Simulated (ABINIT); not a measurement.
# Selenium (P3_121, 3 atoms a cell): a self-consistent loop beyond G0W0, cycle by cycle, part 3 of 3

Wanted: G0W0 and self-consistent gaps of Selenium (P3_121, 3 atoms a cell), with the cost of the cycles.

ABINIT 10.8.3; PBE and many-body steps on it, plane waves. Known limits of the many-body steps: not at the basis limit; no spin-orbit coupling; coarse k mesh.

So far. Step 11 (QSGW, cycle 3): Against the cycle before, the gap moves by +0.056 eV.

## 14. QSGW, cycle 4

This step: QSGW on PBE, plane waves, norm-conserving pseudopotentials.

File run.abi:

```
acell 3*1.0 Angstrom
rprim 
  4.366199999998 0.000000000000 0.000000000000
  -2.183099999999 3.781240118002 0.000000000000
  0.000000000000 0.000000000000 4.953600000000
ntypat 1
znucl 34
natom 3
typat 1 1 1
xred 
  0.225400000000 -0.000000000000 0.333333333333
  -0.000000000000 0.225400000000 0.666666666667
  0.774600000000 0.774600000000 0.000000000000
pp_dirpath "pseudos"
pseudos "Se.upf"
ecut 48
ngkpt 3 3 2
nshiftk 1
shiftk 0 0 0
kptopt 1
chksymbreak 0
istwfk *1
occopt 1
irdwfk 1
optdriver 4
nband 97
gwcalctyp 28
ecutsigx 48
symsigma 0
nkptgw 6
kptgw 
  0.0000000000 0.0000000000 0.0000000000
  0.3333333333 0.0000000000 0.0000000000
  0.3333333333 0.3333333333 0.0000000000
  0.0000000000 0.0000000000 0.5000000000
  0.3333333333 0.0000000000 0.5000000000
  0.3333333333 0.3333333333 0.5000000000
bdgw 
  31 53
  31 53
  31 53
  31 53
  31 53
  31 53
ecuteps 4
irdscr 1
ppmodel 1
irdqps 1
rhoqpmix 0.3
indata_prefix "in"
outdata_prefix "out"
tmpdata_prefix "tmp"
```

On the command line:

```
> OMP_NUM_THREADS=1 mpirun -n 4 abinit run.abi > log
```

Numbers of over 12 decimals in the logs are rounded to 6 here.

Log:

```text
.Version 10.8.3 of ABINIT. v10.8.2 released Aug 2026.

 Symmetries : space group P3_1 2 1 (#152); Bravais hP (primitive hexag.)
[... echo of the input left out ...]
== DATASET  1 ==================================================================
-   mpi_nproc: 4, omp_nthreads: 1 (-1 if OMP is not activated)

--- !DatasetInfo
iteration_state: {dtset: 1, }
dimensions: {natom: 3, nkpt: 6, mband: 97, nsppol: 1, nspinor: 1, nspden: 1, mpw: 8799, }
cutoff_energies: {ecut:  48.0, pawecutdg:  -1.0, }
[...]
.  kptgw no:  4; Maximum DeltaE = (   0.026  -0.025) for band index:  1
.  kptgw no:  5; Maximum DeltaE = (   0.004   0.013) for band index:  3
.  kptgw no:  6; Maximum DeltaE = (   0.006  -0.001) for band index: 18

== END DATASET(S) ==============================================================
================================================================================

 -outvars: echo values of variables after computation  --------
           etotal      0.0000000000E+00
            nband          97
             nkpt           6
          spgroup         152
 [... the other variables as echoed above ...]

 Calculation completed.
```

It took 2 min on 4 MPI ranks of Intel Xeon 6975P-C (Granite Rapids), shared host; peak memory 2.5 GiB; 7.9 min of CPU time.

This step gave:

| Item | Value |
| --- | --- |
| quasiparticle gap on the mesh | 2.133 eV |
| gap of the density functional on the mesh | 1.265 eV |
| k of the valence top | 0.3333, 0.3333, 0.5 |
| k of the conduction bottom | 0, 0, 0.5 |
| least direct quasiparticle gap on the computed points | 2.147 eV |

Against the cycle before, the gap moves by +0.026 eV.

## 15. Screening, 3×3×2 mesh, 97 bands, screening to 108.8 eV

This step: RPA screening on PBE, plane waves, norm-conserving pseudopotentials.

File run.abi:

```
acell 3*1.0 Angstrom
rprim 
  4.366199999998 0.000000000000 0.000000000000
  -2.183099999999 3.781240118002 0.000000000000
  0.000000000000 0.000000000000 4.953600000000
ntypat 1
znucl 34
natom 3
typat 1 1 1
xred 
  0.225400000000 -0.000000000000 0.333333333333
  -0.000000000000 0.225400000000 0.666666666667
  0.774600000000 0.774600000000 0.000000000000
pp_dirpath "pseudos"
pseudos "Se.upf"
ecut 48
ngkpt 3 3 2
nshiftk 1
shiftk 0 0 0
kptopt 1
chksymbreak 0
istwfk *1
occopt 1
irdwfk 1
optdriver 3
nband 97
ecuteps 4
inclvkb 2
awtr 1
symchi 1
gwcalctyp 28
mbpt_sciss 1.028 eV
nqptdm 1
qptdm 
  0 0 0
indata_prefix "in"
outdata_prefix "out"
tmpdata_prefix "tmp"
```

Log:

```text
.Version 10.8.3 of ABINIT. v10.8.2 released Aug 2026.

 Symmetries : space group P3_1 2 1 (#152); Bravais hP (primitive hexag.)
[... echo of the input left out ...]
== DATASET  1 ==================================================================
-   mpi_nproc: 4, omp_nthreads: 1 (-1 if OMP is not activated)

--- !DatasetInfo
iteration_state: {dtset: 1, }
dimensions: {natom: 3, nkpt: 6, mband: 97, nsppol: 1, nspinor: 1, nspden: 1, mpw: 8799, }
cutoff_energies: {ecut:  48.0, pawecutdg:  -1.0, }
[...]
[... chi0 elements left out ...]
 For q-point:  0.000010 0.000020 0.000030
  dielectric constant =  11.4205
  dielectric constant without local fields =  12.8862

  Average fulfillment of the sum rule on Im[epsilon] for q-point    1 :     25.12  [%]
[... wings left out ...]
== END DATASET(S) ==============================================================
================================================================================

 -outvars: echo values of variables after computation  --------
           etotal      0.0000000000E+00
            nband          97
             nkpt           6
          spgroup         152
 [... the other variables as echoed above ...]

 Calculation completed.
```

Wall time 22 s (4 MPI ranks); peak memory 1.7 GiB; 89 s of CPU time.

This step gave:

```
ε∞ with local fields, on this mesh, along the program's q direction : 11.42
the same without local fields                                       : 12.89
plasma frequency                                                    : 34.84 eV
plane waves in the screening matrix                                 : 225
```

This screening uses the functional's bands under a rigid shift, the mean opening of the cycle before.

## 16. Screening, 3×3×2 mesh, 97 bands, screening to 108.8 eV

This step: RPA screening on PBE from quasiparticle energies and orbitals, plane waves, norm-conserving pseudopotentials.

Edit run.abi of step 15 so:

```diff
@@ -30,7 +30,11 @@
 symchi 1
+irdqps 1
 gwcalctyp 28
-mbpt_sciss 1.028 eV
-nqptdm 1
+nqptdm 5
 qptdm 
-  0 0 0
+  0.3333333333 0.0000000000 0.0000000000
+  0.3333333333 0.3333333333 0.0000000000
+  0.0000000000 0.0000000000 0.5000000000
+  0.3333333333 0.0000000000 0.5000000000
+  0.3333333333 0.3333333333 0.5000000000
 indata_prefix "in"
```

File mrgscr.stdin:

```
2
merged
q0_SCR
out_SCR
1
```

On the command line:

```
> OMP_NUM_THREADS=1 mpirun -n 4 abinit run.abi > log; mrgscr < mrgscr.stdin
```

Log:

```text
.Version 10.8.3 of ABINIT. v10.8.2 released Aug 2026.

 Symmetries : space group P3_1 2 1 (#152); Bravais hP (primitive hexag.)
[... echo of the input left out ...]
== DATASET  1 ==================================================================
-   mpi_nproc: 4, omp_nthreads: 1 (-1 if OMP is not activated)

--- !DatasetInfo
iteration_state: {dtset: 1, }
dimensions: {natom: 3, nkpt: 6, mband: 97, nsppol: 1, nspinor: 1, nspden: 1, mpw: 8799, }
cutoff_energies: {ecut:  48.0, pawecutdg:  -1.0, }
[...]
q-point number  1        q = ( 0.333333, 0.000000, 0.000000) [r.l.u.]
--------------------------------------------------------------------------------
[... chi0 elements left out ...]
  Average fulfillment of the sum rule on Im[epsilon] for q-point    2 :     28.78  [%]

--------------------------------------------------------------------------------
  q-point number  2        q = ( 0.333333, 0.333333, 0.000000) [r.l.u.]
--------------------------------------------------------------------------------
[... chi0 elements left out ...]
  Average fulfillment of the sum rule on Im[epsilon] for q-point    3 :     27.40  [%]

 [... 3 further q-points ...]
```

It took 26 s on 4 MPI ranks; peak memory 1.6 GiB.

Numbers from this step:

| Quantity | Value |
| --- | --- |
| plasma frequency | 34.84 eV |
| plane waves in the screening matrix | 225 |

This screening reads the quasiparticle levels of the cycle before.

## 17. QSGW, cycle 5

This step: QSGW on PBE, plane waves, norm-conserving pseudopotentials.

Edit run.abi of step 16 so:

```diff
@@ -24,12 +24,10 @@
 irdwfk 1
-optdriver 3
+optdriver 4
 nband 97
-ecuteps 4
-inclvkb 2
-awtr 1
-symchi 1
-irdqps 1
 gwcalctyp 28
-nqptdm 5
-qptdm 
+ecutsigx 48
+symsigma 0
+nkptgw 6
+kptgw 
+  0.0000000000 0.0000000000 0.0000000000
   0.3333333333 0.0000000000 0.0000000000
@@ -39,2 +37,14 @@
   0.3333333333 0.3333333333 0.5000000000
+bdgw 
+  31 53
+  31 53
+  31 53
+  31 53
+  31 53
+  31 53
+ecuteps 4
+irdscr 1
+ppmodel 1
+irdqps 1
+rhoqpmix 0.3
 indata_prefix "in"
```

On the command line:

```
> OMP_NUM_THREADS=1 mpirun -n 4 abinit run.abi > log
```

Log:

```text
.Version 10.8.3 of ABINIT. v10.8.2 released Aug 2026.

 Symmetries : space group P3_1 2 1 (#152); Bravais hP (primitive hexag.)
[... echo of the input left out ...]
== DATASET  1 ==================================================================
-   mpi_nproc: 4, omp_nthreads: 1 (-1 if OMP is not activated)

--- !DatasetInfo
iteration_state: {dtset: 1, }
dimensions: {natom: 3, nkpt: 6, mband: 97, nsppol: 1, nspinor: 1, nspden: 1, mpw: 8799, }
cutoff_energies: {ecut:  48.0, pawecutdg:  -1.0, }
[...]
.  kptgw no:  4; Maximum DeltaE = (   0.010   0.001) for band index: 17
.  kptgw no:  5; Maximum DeltaE = (   0.000   0.005) for band index:  1
.  kptgw no:  6; Maximum DeltaE = (   0.004  -0.001) for band index: 18

== END DATASET(S) ==============================================================
================================================================================

 -outvars: echo values of variables after computation  --------
           etotal      0.0000000000E+00
            nband          97
             nkpt           6
          spgroup         152
 [... the other variables as echoed above ...]

 Calculation completed.
```

Elapsed: 1.9 min, on 4 MPI ranks; peak memory 2.5 GiB; 7.5 min of CPU time.

This step gave:

| Property | Result |
| --- | --- |
| quasiparticle gap on the mesh | 2.147 eV |
| gap of the density functional on the mesh | 1.265 eV |
| k of the valence top | 0.3333, 0.3333, 0.5 |
| k of the conduction bottom | 0, 0, 0.5 |
| least direct quasiparticle gap on the computed points | 2.154 eV |

Against the cycle before, the gap moves by +0.014 eV.

## 18. The runs together

Times are wall times on 4 MPI ranks of Intel Xeon 6975P-C (Granite Rapids), shared host, good to a factor of about two. A run's time includes the screening step that it read.

```tsv
run	mesh	bands	screening cutoff (eV)	DFT gap (eV)	gap on the mesh (eV)	direct (eV)	ε∞ used	time
G0W0	3×3×2	97	108.8	1.265	1.916	1.916	15.65	56 s
QSGW, cycle 1	3×3×2	97	108.8	1.265	1.973	2.065	15.65	2.8 min
QSGW, cycle 2	3×3×2	97	108.8	1.265	2.051	2.118	11.74	2.9 min
QSGW, cycle 3	3×3×2	97	108.8	1.265	2.107	2.140	11.54	2.9 min
QSGW, cycle 4	3×3×2	97	108.8	1.265	2.133	2.147	11.46	2.9 min
QSGW, cycle 5	3×3×2	97	108.8	1.265	2.147	2.154	11.42	2.7 min
```

## 19. Outcome

```json
{
  "G0W0": "1.916 eV",
  "QSGW, cycle 1": "1.973 eV",
  "QSGW, cycle 2": "2.051 eV",
  "QSGW, cycle 3": "2.107 eV",
  "QSGW, cycle 4": "2.133 eV",
  "QSGW, cycle 5": "2.147 eV",
  "known limits": "not at the basis limit; no spin-orbit coupling; coarse k mesh"
}
```

Only the bands that the input lists are updated; the others, empty or deep, keep the functional's energies or take a rigid shift. QSGW ends at 2.15 eV, +0.23 eV from G0W0, after 5 cycles that took 13 min beside the first screening; the last moved the gap by 0.014 eV. Against experiment, by QSGW, cycle 5: the gap of 2.15 eV lies +0.47 eV from the measured 1.68 eV (electronic, 78 K, 2023); the gap of 2.15 eV lies +0.20 eV from the measured 1.95 ± 0.04 eV (optical, 2017). An exciton line or allowed optical edge lies below the quasiparticle gap by the binding energy; a forbidden edge can push the onset above it. These are gaps on the mesh, at modest bands and cutoff. The calculation has static nuclei and no excitons; a measured gap holds zero-point and thermal motion, which mostly lowers it. Bands and cutoff are finite, so the gap is not at the basis limit. The miss can reach some tenths of an eV and take either sign; the mesh is an error of its own. A denser mesh or path gives a starting gap of 1.04 eV: the GW mesh misses a band edge, so its gaps are not the fundamental one. The 3×3×2 mesh is coarse for this cell, which bears on the long-range parts of exchange and screening. In the updated screening the q = 0 part is built from Kohn-Sham bands under a rigid shift, the other q from the quasiparticle levels. The many-body steps are scalar-relativistic: spin-orbit coupling is not in them.

[Paths, hosts, dates, memory and timing lines, banners, echoed tables and standing remarks are left out of the program output.]

[Logs are printed without paths, hosts, clocks, repeated set-up lines and the standing remarks that a program may print on its own settings, such as how far it seeks lower states.]

[Runs of the session that timed out or met a known fault of the program may be left out.]

[Hosts, paths, dates, database ids (printed as entryN), source tags and the programs' standing remarks are cut or masked in the printed files.]

[G0W0 gaps are taken among the corrected bands and points alone; a level outside them can change the order at an edge.]

[Where the unnamed code stands beside ABINIT at settings called matched, ABINIT's density can come from a denser mesh and the files from another edition; pairs whose starting gaps differed by over 0.03 eV were left out, so agreement reads better than it is.]
